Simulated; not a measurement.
# Lattice dynamics of MgO (P6_3mc), part 2 of 3

Aim: the vibrations of MgO (P6_3mc), their spectra, and whether the structure is stable.

DFT PBEsol, scalar-relativistic, plane waves, PAW; PAW set soft_1.

So far. Step 3 (Tight relaxation): The largest force component left is 0.050 meV/Å and the pressure is 0.000 GPa, within the tolerances set. The cell now holds 11.86 Å³/atom. The relaxed cell has a = 3.303, c = 5.020 Å (conventional setting).

**4. Linear response at the zone centre**

The zone centre comes first: it holds the modes that light can see, as far as symmetry allows. The response to a homogeneous field gives the Born charges and the dielectric tensor, and its change with displacement the Raman tensors.

input.yaml

```yaml
crystal:
  lattice:
    - [3.3032685518, 0.0, 0.0]
    - [-1.6516342759, 2.8607144814, 0.0]
    - [0.0, 0.0, 5.0201174918]
  atoms:
    - { symbol: Mg, position: [0.3333333333, 0.6666666667, 0.0037098045] }
    - { symbol: Mg, position: [0.6666666667, 0.3333333333, 0.5037098045] }
    - { symbol: O, position: [0.3333333333, 0.6666666667, 0.4008901955] }
    - { symbol: O, position: [0.6666666667, 0.3333333333, 0.9008901955] }
kpoints:
  mp_grid: { grid: [9, 9, 6] }
hamiltonian:
  xc: pbesol
  pseudopotentials: { kind: paw, paw: { folder: soft_1 }, xc_functional: pbe }
scf:
  occupations: { method: fixed }
output:
  eigenvalues: true
phonons:
  method: dfpt
  dielectric: true
  rigid_motions: translations
  raman: true
```

On the command line:

```sh
$ dft run input.yaml --threads 4 --pin off --max-ram 10240MiB --backend cpu --events-out ev --progress --plain --runs-dir out
```

Numbers of over 12 decimals in the logs are rounded to 6 here.

Log:

```text
[...]
Crystal: 4 atoms, lattice volume = 47.439 Å³
Basis set: ecut = 420 eV, 929 PW (Γ), exchange–correlation on 48×48×72 points (8 copies of the dense FFT grid, shifted against one another)
Bands: 20, of which v1, the nominal top of the filled ones, is band 16 counted from 1 (15 counted from 0)
Symmetry: 12 space group operations
k-points: 140 of 486 (irreducible under 2 space group operations, time reversal used)
[...]
SCF iter   1: F=—  HF=-4951.596445 eV  |F-HF|=—  |Δ(HF+E_count)|=         —  Δρ=6.73e-2  dr2=1.65e0  ethr=3.10e-3  ⟨swp⟩=4.8  Hψ=12703  notcnv=0  defer=280
[...]
SCF iter  10: F=-4951.282411 eV  HF=-4951.282411 eV  |F-HF|=2.73e-12  |Δ(HF+E_count)|=  6.64e-11  Δρ=8.33e-8  dr2=3.00e-12  ethr=1.00e-12  ⟨swp⟩=7.3  Hψ=15374  notcnv=0
SCF 1 converged in 10 iterations: F = -4951.282411 eV  dr2 = 3.00e-12
[...]
NSCF: frozen V_eff on 4 k-points
DFPT response loops at Γ: preconditioner auto → Resta (q_TF=auto, 2.555 Å⁻¹)  ε∞=4.2 (no band partly filled); β = 1.00, the filter's whole step (`scf.mixing.beta` (0.50) is not read by the response loops at its default; to damp them type it under 1.00, their step now; it binds the ground state too); Broyden in place of MSR1
── the response to a field inside a basis, on 10×10×6 k-points: an SCF that follows is theirs, and a resumed run solves both again ──
Bands: 17, of which v1, the nominal top of the filled ones, is band 16 counted from 1 (15 counted from 0)
k-points: 90
[...]
Eigensolver: Dense (90 Hₖ)
SCF iter   1: F=—  HF=-4951.281314 eV  |F-HF|=—  |Δ(HF+E_count)|=         —  Δρ=3.61e-4  dr2=1.07e-5  ethr=1.00e-1
[...]
SCF iter   5: F=-4951.281317 eV  HF=-4951.281317 eV  |F-HF|=3.82e-11  |Δ(HF+E_count)|=  9.37e-10  Δρ=3.78e-7  dr2=5.24e-11  ethr=3.09e-12
SCF 1 converged in 5 iterations: F = -4951.281317 eV  dr2 = 5.24e-11
[...]
SCF converged after 10 iterations
Free energy (F): -4951.282411 eV
[...]
Internal energy: -4951.282411 eV  (E = F + TS)
E sigma→0 (E₀):  -4951.282411 eV
Fermi energy:    4.806008 eV
[...]
--- Band table (eV; the first three rows and the last of 140) ---
  k-point 0: bands = [... 12 lower, 4.0805, 4.4054, 4.4054, 4.8060, 8.1656, 13.2006, 14.9574, 18.8469]
  k-point 1: bands = [... 12 lower, 4.1014, 4.3827, 4.3827, 4.4088, 8.6103, 12.7066, 15.4750, 18.8619]
  k-point 2: bands = [... 12 lower, 4.1592, 4.1592, 4.3213, 4.3213, 9.5718, 11.7540, 16.5303, 18.9867]
  k-point 139: bands = [... 12 lower, 3.4094, 3.4094, 4.2948, 4.2948, 12.3305, 12.3305, 15.4417, 15.4417]
--- Phonons (Γ-DFPT): 4 representative perturbations + reference, on 140 of 486 k-points (Σ response iterations 14) ---
  k mesh reduced under 2 symmetry operations, with k and −k counted as one. Each operation leaves every solved perturbation unchanged. A smaller set is not considered because the run solves the response to a homogeneous field
  ASR residual: 7.880e-5 → 0.000e0 eV/Å²; symmetrization residual: 2.754e-5 eV/Å²
  ASR residual per site (eV/Å²): 3.21e-5 3.21e-5 7.88e-5 7.88e-5
  Γ frequencies (cm⁻¹): 0.00 0.00 0.00 190.84 190.84 429.97 431.17 516.87 516.87 517.10 519.75 519.75
  ε∞ (high-frequency dielectric tensor):
        3.025439     0.000000    -0.000000
        0.000000     3.025439     0.000000
        0.000000     0.000000     3.135990
  ε⁰ (static dielectric tensor: ions relaxed, cell fixed):
        5.596378    -0.000000    -0.000000
       -0.000000     5.596378     0.000000
       -0.000000     0.000000     7.331559
  ε⁰ − ε∞ (ionic part):
        2.570939    -0.000000    -0.000000
       -0.000000     2.570939     0.000000
       -0.000000     0.000000     4.195568
  softest optical mode at Γ: 190.84 cm⁻¹; the repairs (sum rule, projections) moved no ω² at Γ by more than (2.64 cm⁻¹)²
  Born effective charges Z* (e; rows j = field, columns β = displacement):
    site 0:
         1.79722   -0.00000    0.00000
         0.00000    1.79722   -0.00000
         0.00000    0.00000    1.90462
    site 1:
         1.79722   -0.00000    0.00000
         0.00000    1.79722   -0.00000
         0.00000    0.00000    1.90462
    site 2:
        -1.79722   -0.00000   -0.00000
        -0.00000   -1.79722    0.00000
         0.00000   -0.00000   -1.90462
    site 3:
        -1.79722    0.00000   -0.00000
        -0.00000   -1.79722    0.00000
        -0.00000   -0.00000   -1.90462
  Z* charge neutrality: 1.671e-3 e pre-enforcement
  solved inside a basis spanned on kpoints, on 10×10×6 k-points transformed towards the longest dipole: ε∞ is read to err by 7.1e-3, Z* by 1.1e-2 e (field_mesh: kpoints solves on kpoints); Z* is corrected for what the basis lacks
  Raman tensors (in the event stream and the table raman_tensors.tsv): an entry may err by 8.7e-3 Å², one of the second-order susceptibility by 2.8e-2 pm/V (basis, points and sum rule); their sum over the sites missed zero by 7.303e-5 Å² ahead of its enforcement
  optical modes at Γ without the LO–TO term, one row a degenerate level:
      ω (cm⁻¹)  modes    IR ((D/Å)²/amu)  static Raman (Å⁴/amu)  depolarisation
        190.84      2             0.0000                 0.0583           0.750
        429.97      1             0.0000                 0.0000               —
        431.17      1            17.3487                 7.7152           0.673
        516.87      2             0.0000                 8.1875           0.750
        517.10      1             0.0000                 0.0000               —
        519.75      2            30.8947                 3.5256           0.750
  optical modes at Γ + LO–TO along q̂ = [1.0000, 0.0000, 0.0000]:
      ω (cm⁻¹)  modes    IR ((D/Å)²/amu)  static Raman (Å⁴/amu)  depolarisation
        190.84      2             0.0000                 0.0583           0.750
        429.97      1             0.0000                 0.0000               —
        431.17      1            17.3487                 7.7152           0.673
        516.87      2             0.0000                 8.1875           0.750
        517.10      1             0.0000                 0.0000               —
        519.75      1            15.4473                 1.7628           0.750
        706.89      1            15.4473                 0.4214           0.750
  optical modes at Γ + LO–TO along q̂ = [0.0000, 1.0000, 0.0000]:
      ω (cm⁻¹)  modes    IR ((D/Å)²/amu)  static Raman (Å⁴/amu)  depolarisation
        190.84      2             0.0000                 0.0583           0.750
        429.97      1             0.0000                 0.0000               —
        431.17      1            17.3487                 7.7152           0.673
        516.87      2             0.0000                 8.1875           0.750
        517.10      1             0.0000                 0.0000               —
        519.75      1            15.4473                 1.7628           0.750
        706.89      1            15.4473                 0.4214           0.750
  optical modes at Γ + LO–TO along q̂ = [0.0000, 0.0000, 1.0000]:
      ω (cm⁻¹)  modes    IR ((D/Å)²/amu)  static Raman (Å⁴/amu)  depolarisation
        190.84      2             0.0000                 0.0583           0.750
        429.97      1             0.0000                 0.0000               —
        516.87      2             0.0000                 8.1875           0.750
        517.10      1             0.0000                 0.0000               —
        519.75      2            30.8947                 3.5256           0.750
        659.27      1            17.3487                 1.4430           0.623
```

Elapsed: 2.2 min, on 4 threads of Arm Neoverse V2, shared host; peak memory 1.4 GiB.

This step gave:

- sum-rule residual before enforcement: 7.88e-5 eV/Å²
- miss of the charge sum rule: 0.001671 e
- estimated error of the dielectric tensor: 0.007054
- estimated error of the Born charges: 0.01133 e
- point group: 6mm
- highest optical mode at the zone centre (no LO-TO term): 519.8 cm⁻¹
- lowest optical zone-centre mode: 190.8 cm⁻¹
- mean high-frequency dielectric constant: 3.062
- largest Born charge (third of the trace): 1.833 e
- mean static dielectric constant: 6.175
- top of the zone-centre spectrum with the field: 706.9 cm⁻¹

Without the LO-TO term. Patterns of degenerate modes are one choice out of their space. The modes at Γ (shares of kinetic energy by element, %):

```csv
mode,frequency (cm⁻¹),symmetry,Mg %,O %
1,0.0,acoustic,60,40
2,0.0,acoustic,60,40
3,0.0,acoustic,60,40
4,190.8,E2,64,36
5,190.8,E2,64,36
6,430.0,B1,100,0
7,431.2,A1,40,60
8,516.9,E2,36,64
9,516.9,E2,36,64
10,517.1,B1,0,100
11,519.8,E1,40,60
12,519.8,E1,40,60
```

Displacements in mode 4 (190.8 cm⁻¹), the largest set to 1:
```
Mg1  0.00  1.00  0.00
Mg2  0.00 -1.00  0.00
O3   0.00 -0.93  0.00
O4   0.00  0.93  0.00
```

Displacements in mode 11 (519.8 cm⁻¹), the largest set to 1:
```
Mg1 -0.05 -0.66  0.00
Mg2 -0.05 -0.66  0.00
O3   0.08  1.00  0.00
O4   0.08  1.00  0.00
```

Optical modes at the zone centre, without and with the macroscopic field of the longitudinal modes; each column is sorted by frequency, so a row need not hold one and the same mode. Modes with and without the field, by row:

```csv
rank among optical modes,no field (cm⁻¹),"q along (1, 0, 0) (cm⁻¹)","q along (0, 0, 1) (cm⁻¹)"
1,190.8,190.8,190.8
2,190.8,190.8,190.8
3,430,430,430
4,431.2,431.2,516.9
5,516.9,516.9,516.9
6,516.9,516.9,517.1
7,517.1,517.1,519.8
8,519.8,519.8,519.8
9,519.8,706.9,659.3
```

Born charge (rows field, columns displacement) (e), principal values of the symmetric part by kind of site:

```csv
atom,atoms with these values,low,middle,high,mean
Mg1,2,1.80,1.80,1.90,1.83
O3,2,-1.90,-1.80,-1.80,-1.83
```

In full for O3:

```
-1.80  0.00  0.00
 0.00 -1.80  0.00
 0.00  0.00 -1.90
```

High-frequency dielectric tensor:

```
3.03 0.00 0.00
0.00 3.03 0.00
0.00 0.00 3.14
```

Static dielectric tensor (ions relaxed, fixed cell):

```
5.60 0.00 0.00
0.00 5.60 0.00
0.00 0.00 7.33
```

Transverse modes. Infrared lines, with heights relative to the strongest:

```csv
position (cm⁻¹),lines merged,relative intensity
191,1,0.0
430,1,0.0
431,1,56
517,2,0.0
520,1,100
```

Activity x (w_L - w)^4 (n + 1)/w, 532 nm, 300 K; modes without the macroscopic field alone. Raman lines, with heights relative to the strongest:

```csv
position (cm⁻¹),lines merged,relative intensity
191,1,2.6
430,1,0.0
431,1,100
517,2,83
520,1,35
```

Static second-order susceptibility (pm/V), twice the coefficient d of second-harmonic generation. Second order susceptibility, by row:

```csv
field along,xx,yy,zz,yz,xz,xy
x,0,0,0,0,1.9,0
y,0,0,0,1.9,0,0
z,1.9,1.9,-5.48,0,0,0
```

Before it was imposed, the acoustic sum rule was missed by 7.9e-5 eV/Å² and the charge sum rule by 0.0017 e. Small misses are needed for a sound result but don't prove that mesh and cutoff are converged. The lowest optical mode is real, 191 cm⁻¹.

[end of part 2 of 3]

[Logs are printed without paths, hosts, clocks, repeated set-up lines and the standing remarks that a program may print on its own settings, such as how far it seeks lower states.]

[Hosts, paths, dates, database ids (printed as entryN), source tags and the programs' standing remarks are cut or masked in the printed files.]
